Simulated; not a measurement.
# Monolayer Al2ZnS4: surface electronic structure, part 4 of 4

Aim: the bands that angle-resolved photoemission would see on monolayer Al2ZnS4, and the vacuum level.

DFT, PBEsol, plane-wave PAW, default files, scalar-relativistic.

So far, work function, upper face (eV): step 3 (relaxing the atoms) 3.33; step 4 (bands by layer) 3.22.

### 5. Constant-energy maps

Analysers record intensity over the zone at fixed energy, so the same weights are taken on a square grid of wave vectors.

Contents of input.yaml:

```yaml
crystal:
  lattice:
    - [3.684873572, 0.0, 0.0]
    - [-1.842436786, 3.191194123, 0.0]
    - [0.0, 0.0, 23.9971466328]
  atoms:
    - { symbol: S, position: [0.0, 0.0, 0.6847307909] }
    - { symbol: Al, position: [0.6666666667, 0.3333333333, 0.6467308386] }
    - { symbol: S, position: [0.6666666667, 0.3333333333, 0.5550948259] }
    - { symbol: Al, position: [0.3333333333, 0.6666666667, 0.4967847335] }
    - { symbol: S, position: [0.0, 0.0, 0.4513760484] }
    - { symbol: Zn, position: [0.0, 0.0, 0.3447139876] }
    - { symbol: S, position: [0.6666666667, 0.3333333333, 0.319322757] }
kpoints:
  mp_grid: { grid: [12, 12, 1] }
scf:
  occupations: { method: fermi_dirac, width: 0.02 }
  n_extra_bands: 8
hamiltonian:
  xc: pbesol
  pseudopotentials: { kind: paw }
output:
  forces: true
  write_potential: true
  volumetric_format: []
  eigenstates:
    kpoints:
      - [0.2839252, -0.2621016, 0.0]
      - [0.3435981, -0.291938, 0.0]
      - [0.403271, -0.3217745, 0.0]
      - [0.4629439, -0.3516109, 0.0]
      - [-0.4773832, -0.3814474, 0.0]
      - [-0.4177103, -0.4112838, 0.0]
      # [... 161 more points ...]
      - [-0.0596729, 0.0298364, 0.0]
      - [0.0, 0.0, 0.0]
    e_range: [-3.0, 1.5]
    unfold:
      supercell_matrix: [[1, 0, 0], [0, 1, 0], [0, 0, 1]]
      layers:
        axis: 3
        edges: [0.145851, 0.396471, 0.458033, 0.541967, 0.603529, 0.854149]
efield:
  axis: 3
  dipole_correction: true
```

Started as:

```bash
> dft run input.yaml --threads 2 --pin off --max-ram 4096MiB --backend cpu --events-out ev --progress --plain --runs-dir out
```

Numbers of over 12 decimals in the logs are rounded to 6 here.

The log of the run:

```text
[...]
Crystal: 7 atoms, lattice volume = 282.186 Å³
Basis set: ecut = 420 eV, 5517 PW (Γ), exchange–correlation on 50×50×324 points (8 copies of the dense FFT grid, shifted against one another)
Bands: 29, of which v1, the nominal top of the filled ones, is band 21 counted from 1 (20 counted from 0)
Symmetry: 6 space group operations
[...]
k-points: 19 of 144 (time reversal used)
[...]
SCF iter   1: F=—  HF=-7875.861971 eV  |F-HF|=—  |Δ(HF+E_count)|=         —  Δρ=3.60e-3  dr2=9.69e-1  ethr=1.77e-3  p=0.161 e·Å  D=1.03e-1 V/Å  ΔV_dip=-2.47 eV  dr2_dipole=5.33e-1  V_vac-E_F(+/−)=3.72/6.20 eV  ⟨swp⟩=10.5  Hψ=3689  notcnv=0  defer=4
[...]
SCF iter  15: F=-7875.744472 eV  HF=-7875.744472 eV  |F-HF|=1.62e-8  |Δ(HF+E_count)|=  7.79e-10  Δρ=6.39e-7  dr2=1.24e-8  ethr=2.38e-10  p=0.219 e·Å  D=1.40e-1 V/Å  ΔV_dip=-3.37 eV  dr2_dipole=6.29e-9  V_vac-E_F(+/−)=3.22/6.59 eV  ⟨swp⟩=21.2  Hψ=4618  notcnv=0
SCF 1 converged in 15 iterations: F = -7875.744472 eV  dr2 = 1.24e-8
[...]
SCF converged after 15 iterations
Free energy (F): -7875.744472 eV
[...]
Internal energy: -7875.742777 eV  (E = F + TS)
E sigma→0 (E₀):  -7875.743625 eV
Entropy (-TS):   -0.001695 eV (-0.242 meV/atom)
Fermi energy:    0.832149 eV
Dipole field:    D = 0.140361 V/Å  (p = 0.218888 e·Å, saw-weighted, corrected)
Work function:   Φ+ = 3.2236 eV   Φ− = 6.5919 eV
[...]
--- Forces (eV/Å), atoms counted from 1 ---
  atom   1  S      0.00000000     0.00000000     0.09097857
  atom   2  Al    -0.00000000    -0.00000000     0.01335408
  atom   3  S      0.00000000     0.00000000     0.06057587
  atom   4  Al     0.00000000     0.00000000    -0.03498981
  atom   5  S      0.00000000    -0.00000000     0.00285991
  atom   6  Zn     0.00000000     0.00000000    -0.09245495
  atom   7  S      0.00000000    -0.00000000    -0.04032820
  max |Σ_I F_I| component: 4.53e-6 eV/Å
--- Band table (eV; the first three rows and the last of 19) ---
  k-point 0: bands = [... 17 lower, -1.9073, -0.4324, 0.9326, 0.9968, 0.9968, 2.2654, 2.6720, 3.3881, ... 4 higher]
  k-point 1: bands = [... 17 lower, -1.8450, -0.3576, 0.5239, 0.8701, 1.2912, 2.5433, 2.9416, 3.2077, ... 4 higher]
  k-point 2: bands = [... 17 lower, -1.8153, -0.4655, -0.2404, 0.5491, 1.7595, 2.5518, 2.9841, 3.8293, ... 4 higher]
  k-point 18: bands = [... 17 lower, -3.1854, -2.3170, -1.7437, 0.1790, 1.6082, 3.0283, 4.0156, 4.1345, ... 4 higher]
```

It took 71 s on 2 threads of Arm Neoverse V2, shared host; peak memory 0.96 GiB; 2.3 min of CPU time.

A(k, E = -0.30 eV), top over kx and ky. Zero: Fermi level; centre [0, 0, 0]; axes [1, 0, 0], [0, 1, 0].

Ten even steps from '_' (0.006 eV⁻¹) to '@' (0.493 eV⁻¹):
```
______________________..::..______________________
______________________::**::______________________
______________________--@@--______________________
______________________--@@--______________________
______________________::==::______________________
__....________________..::..________________....__
__..--==::..__________________________..::==--..__
__..--%%%%--..______________________..--%%%%--..__
____..--++++::______________________::++++--..____
________......______________________......________
__________________________________________________
______________________......______________________
______________________..::..______________________
______________________......______________________
__________________________________________________
________......______________________......________
____..--++++::______________________::++++--..____
__..--%%%%--..______________________..--%%%%--..__
__..--==::..__________________________..::==--..__
__....________________..::..________________....__
______________________::==::______________________
______________________--@@--______________________
______________________--@@--______________________
______________________::**::______________________
______________________..::..______________________
```
Columns: kx (Å⁻¹) from -1.22 to 1.22; rows upwards: ky (Å⁻¹) from -1.22 to 1.22.

A(k, E = -0.80 eV), top over kx and ky. Zero: Fermi level; centre [0, 0, 0]; axes [1, 0, 0], [0, 1, 0].

Ten even steps from '_' (0.009 eV⁻¹) to '@' (0.160 eV⁻¹):
```
....::--..__________::--==--::__________..--::....
........____________--**##**--____________........
......______________--%%@@%%--______________......
......______________--%%@@%%--______________......
....::..____________--++**++--____________..::....
....--==::..______..::------::..______..::==--....
..::++####==::......................::==####++::..
::--**@@@@##==::........__........::==##@@@@**--::
..::++%%%%**--......__________......--**%%%%++::..
____..--++==::..__________________..::==++--..____
________::::....__________________....::::________
__________......________..________......__________
__________......______......______......__________
__________......________..________......__________
________::::....__________________....::::________
____..--++==::..__________________..::==++--..____
..::++%%%%**--......__________......--**%%%%++::..
::--**@@@@##==::........__........::==##@@@@**--::
..::++####==::......................::==####++::..
....--==::..______..::------::..______..::==--....
....::..____________--++**++--____________..::....
......______________--%%@@%%--______________......
......______________--%%@@%%--______________......
........____________--**##**--____________........
....::--..__________::--==--::__________..--::....
```
Columns: kx (Å⁻¹) from -1.22 to 1.22; rows upwards: ky (Å⁻¹) from -1.22 to 1.22.

In the map at -0.30 eV the intensity peaks 1.02 Å⁻¹ from the map's centre (the map runs past the first zone), and 9 % of the points pass 30 % of that peak; the grid step of 0.10 Å⁻¹ is coarse against sharp contours.

### 6. Another try

In this try the input is made faulty on purpose, to show what that does.

This step: DFT, PBEsol, plane-wave PAW, default files, scalar-relativistic; changed: scf.occupations = {"method": "fixed"}, scf.max_iter = 50.

input.yaml, the sections that differ from step 5:

```yaml
scf:
  occupations: { method: fixed }
  n_extra_bands: 8
  max_iter: 50
output:
  forces: true
  write_potential: true
  volumetric_format: []
  dos:
    projected: true
    de: 0.05
    e_range: [-30, 12]
    method: { smearing: { sigma: 0.12, scheme: gaussian } }
# crystal, kpoints, hamiltonian, efield: as in step 5
```

The log of the run:

```text
scf.n_extra_bands = 8 over 21 filled bands (N_el = 42.0): the run solves 29 bands
Engine: dft, aarch64-unknown-linux-gnu
Pseudopotentials: kind: paw
Pseudopotential: S, paw, valence charge 6, recommended cutoff 420 eV (normal), S.paw
Pseudopotential: Al, paw, valence charge 3, recommended cutoff 420 eV (normal), Al.paw
Pseudopotential: Zn, paw, valence charge 12, recommended cutoff 420 eV (normal), Zn.paw
Functional definition: PBEsol
  exchange = pbesol_x
  correlation = pbesol_c
Crystal: 7 atoms, lattice volume = 282.186 Å³
Basis set: ecut = 420 eV, 5517 PW (Γ), exchange–correlation on 50×50×324 points (8 copies of the dense FFT grid, shifted against one another)
Bands: 29, of which v1, the nominal top of the filled ones, is band 21 counted from 1 (20 counted from 0)
Symmetry: 6 space group operations
Space group: P3m1 (ITA 156), of the structure as read, at distance tolerance 6.6e-5 Å
k-points: 19 of 144 (time reversal used)
Non-local potential: S, projectors of the file, l = 0: 2, l = 1: 2, l = 2: 2
Non-local potential: Al, projectors of the file, l = 0: 2, l = 1: 2, l = 2: 1
Non-local potential: Zn, projectors of the file, l = 0: 2, l = 1: 2, l = 2: 3, l = 3: 1
PAW form: soft (Blöchl's): semilocal exchange-correlation on the pseudo side does not see the compensation charge
PAW frozen core: S, regenerated for the run's functional, and the local potential with it (the file was generated under x = pbe(κ = 0.804, μ = 0.219515), c = pbe(β = 0.066725))
PAW frozen core: Al, regenerated for the run's functional, and the local potential with it (the file was generated under x = pbe(κ = 0.804, μ = 0.219515), c = pbe(β = 0.066725))
PAW frozen core: Zn, regenerated for the run's functional, and the local potential with it (the file was generated under x = pbe(κ = 0.804, μ = 0.219515), c = pbe(β = 0.066725))
PAW one-centre angular grid: S, 110 points (default); XC on 64 Gauss nodes
PAW one-centre angular grid: Al, 110 points (default); XC on 64 Gauss nodes
PAW one-centre angular grid: Zn, 590 points (default); XC on 64 Gauss nodes
Initial density: superposition of atomic densities (neutral atoms: chi_scale 0, normalization atom), corrected by the library's trained network
Initial wavefunctions: pseudopotential atomic-orbital guess
Functional: x = pbesol(κ = 0.804, μ = 0.123457), c = pbesol(β = 0.046)
SCF iter   1: F=—  HF=-7875.862333 eV  |F-HF|=—  |Δ(HF+E_count)|=         —  Δρ=3.59e-3  dr2=9.63e-1  ethr=1.77e-3  p=0.161 e·Å  D=1.03e-1 V/Å  ΔV_dip=-2.47 eV  dr2_dipole=5.29e-1  V_vac-E_F(+/−)=4.00/6.48 eV  ⟨swp⟩=6.1  Hψ=2618  notcnv=0  defer=111
[...]
SCF iter   6: F=—  HF=-7875.720990 eV  |F-HF|=—  |Δ(HF+E_count)|=   1.18e-2  Δρ=1.43e-3  dr2=1.73e-1  ethr=5.93e-4  p=0.223 e·Å  D=1.43e-1 V/Å  ΔV_dip=-3.43 eV  dr2_dipole=1.05e-1  V_vac-E_F(+/−)=2.93/6.36 eV  ⟨swp⟩=1.0  Hψ=703  notcnv=0  defer=92  κ⁻¹=3.1e-7(r=5)
SCF iter   7: F=—  HF=-7875.716431 eV  |F-HF|=—  |Δ(HF+E_count)|=   4.56e-3  Δρ=1.31e-3  dr2=1.44e-1  ethr=4.12e-4  p=0.227 e·Å  D=1.46e-1 V/Å  ΔV_dip=-3.50 eV  dr2_dipole=8.69e-2  V_vac-E_F(+/−)=2.86/6.35 eV  ⟨swp⟩=1.0  Hψ=494  notcnv=0  defer=75  κ⁻¹=2.4e-8(r=6)
SCF iter   8: F=—  HF=-7875.712647 eV  |F-HF|=—  |Δ(HF+E_count)|=   3.78e-3  Δρ=1.68e-3  dr2=1.45e-1  ethr=3.42e-4  p=0.252 e·Å  D=1.61e-1 V/Å  ΔV_dip=-3.87 eV  dr2_dipole=8.83e-2  V_vac-E_F(+/−)=2.46/6.33 eV  ⟨swp⟩=1.6  Hψ=510  notcnv=0  defer=107  κ⁻¹=2.4e-8(r=7)
SCF iter   9: F=—  HF=-7875.721269 eV  |F-HF|=—  |Δ(HF+E_count)|=   8.62e-3  Δρ=1.99e-3  dr2=2.80e-1  ethr=3.42e-4  p=0.259 e·Å  D=1.66e-1 V/Å  ΔV_dip=-3.98 eV  dr2_dipole=1.73e-1  V_vac-E_F(+/−)=2.35/6.33 eV  ⟨swp⟩=1.0  Hψ=703  notcnv=0  defer=104  κ⁻¹=5.4e-9(r=8)
[...]
SCF iter  44: F=—  HF=-7875.704323 eV  |F-HF|=—  |Δ(HF+E_count)|=   1.87e-4  Δρ=1.08e-3  dr2=6.67e-2  ethr=1.08e-4  p=0.242 e·Å  D=1.55e-1 V/Å  ΔV_dip=-3.72 eV  dr2_dipole=4.04e-2  V_vac-E_F(+/−)=2.64/6.36 eV  ⟨swp⟩=1.0  Hψ=500  notcnv=0  defer=55  κ⁻¹=4.7e-14(r=8)
SCF iter  45: F=—  HF=-7875.704288 eV  |F-HF|=—  |Δ(HF+E_count)|=   3.45e-5  Δρ=1.08e-3  dr2=6.64e-2  ethr=1.08e-4  p=0.242 e·Å  D=1.55e-1 V/Å  ΔV_dip=-3.72 eV  dr2_dipole=4.02e-2  V_vac-E_F(+/−)=2.64/6.36 eV  ⟨swp⟩=1.0  Hψ=500  notcnv=0  defer=55  κ⁻¹=3.3e-14(r=8)
SCF iter  46: F=—  HF=-7875.704281 eV  |F-HF|=—  |Δ(HF+E_count)|=   7.53e-6  Δρ=1.07e-3  dr2=6.63e-2  ethr=1.08e-4  p=0.242 e·Å  D=1.55e-1 V/Å  ΔV_dip=-3.72 eV  dr2_dipole=4.02e-2  V_vac-E_F(+/−)=2.64/6.36 eV  ⟨swp⟩=1.0  Hψ=500  notcnv=0  defer=55  κ⁻¹=8.5e-14(r=8)
SCF iter  47: F=—  HF=-7875.704273 eV  |F-HF|=—  |Δ(HF+E_count)|=   7.66e-6  Δρ=1.07e-3  dr2=6.55e-2  ethr=1.08e-4  p=0.242 e·Å  D=1.55e-1 V/Å  ΔV_dip=-3.72 eV  dr2_dipole=3.97e-2  V_vac-E_F(+/−)=2.64/6.36 eV  ⟨swp⟩=1.0  Hψ=500  notcnv=0  defer=55  κ⁻¹=8.2e-14(r=8)
SCF iter  48: F=—  HF=-7875.704355 eV  |F-HF|=—  |Δ(HF+E_count)|=   8.20e-5  Δρ=8.90e-4  dr2=4.55e-2  ethr=1.08e-4  p=0.242 e·Å  D=1.55e-1 V/Å  ΔV_dip=-3.72 eV  dr2_dipole=2.76e-2  V_vac-E_F(+/−)=2.64/6.36 eV  ⟨swp⟩=15.4  Hψ=3041  notcnv=0  κ⁻¹=3.3e-13(r=8)
SCF iter  49: F=—  HF=-7875.704354 eV  |F-HF|=—  |Δ(HF+E_count)|=   7.45e-7  Δρ=8.90e-4  dr2=4.55e-2  ethr=1.08e-4  p=0.242 e·Å  D=1.55e-1 V/Å  ΔV_dip=-3.72 eV  dr2_dipole=2.76e-2  V_vac-E_F(+/−)=2.64/6.36 eV  ⟨swp⟩=1.0  Hψ=1127  notcnv=0  κ⁻¹=2.7e-13(r=8)
SCF iter  50: F=—  HF=-7875.704354 eV  |F-HF|=—  |Δ(HF+E_count)|=   9.99e-8  Δρ=8.90e-4  dr2=4.55e-2  ethr=1.08e-4  p=0.242 e·Å  D=1.55e-1 V/Å  ΔV_dip=-3.72 eV  dr2_dipole=2.76e-2  V_vac-E_F(+/−)=2.64/6.36 eV  ⟨swp⟩=1.0  Hψ=1127  notcnv=0  κ⁻¹=5.0e-14(r=8)
Error: did not converge after 50 iterations: dr2 = 4.55e-2 (threshold 1.00e-7), under the density mixer `broyden`, the choice of which `scf.mixing.algorithm: auto` left to the run (type `scf.mixing.algorithm: broyden` to keep it); at k-index 0, counted from 0 in this SCF's own list of k-points, the highest band that the last eigensolve's fill by count filled, 1.242964 eV, and the lowest that it left empty, 1.242964 e [...]
```

It took 16 s on 2 threads; peak memory 0.47 GiB.

Residual by cycle:

cycle, log10 residual and a bar from the least value:
```
        1        0.0 ##############################
        5       -0.6 #################
       10       -1.0 #######
       14       -1.3 #
       19       -1.3 #
       23       -1.3 
       28       -1.3 
       32       -1.2 ####
       37       -1.3 
       41       -1.3 
       46       -1.2 ####
       50       -1.3
```

The run stopped without converging, so none of its numbers is a property of the system.

After 50 cycles the residual stands at 0.045, against 0.066 at cycle 26 and a least value of 0.045. The cap of 50 cycles in the input ended the loop.

The program's message: “Error: did not converge after 50 iterations: dr2 = 4.55e-2 (threshold 1.00e-7), under the density mixer `broyden`, the choice of which `scf.mixing.algorithm: auto` left to the run (type `scf.mixing.al …”

The fault put into the input: fixed occupations whatever the gap (scf.occupations = {"method": "fixed"}).

### 7. Outcome

```json
{
 "work function": "3.22 eV (other face 6.59 eV)"
}
```

What this shows: The Fermi level of monolayer Al2ZnS4 lies 3.22 eV (other face 6.59 eV) below the vacuum. At 1486.7 eV the valence spectrum has its highest listed peak within 13 eV at 6.0 eV (Zn 3d). The shell named is the one with most of the intensity, cross sections included, not always the one with most states there. In the main run, from 1486.7 eV towards hard X-rays the S 3s share grows by 40 points, as its cross section falls more slowly with photon energy than those of the shells it gains on. The structure comes from a computed Materials Project entry, not from a measurement. The in-plane lattice is the parent's, not this functional's own. Semilocal functionals put filled localised shells such as Zn 3d too near the top of the filled states. Small or evenly spaced maxima in the DOS and spectra can be ripples of the k-mesh.

[Logs are printed without paths, hosts, clocks, repeated set-up lines and the standing remarks that a program may print on its own settings, such as how far it seeks lower states.]

[Hosts, paths, dates, database ids (printed as entryN), source tags and the programs' standing remarks are cut or masked in the printed files.]

[Maps of the electrostatic potential energy from the program leave out the sawtooth potential of an applied field or a dipole correction, so their vacuum need not be flat; work functions include it.]
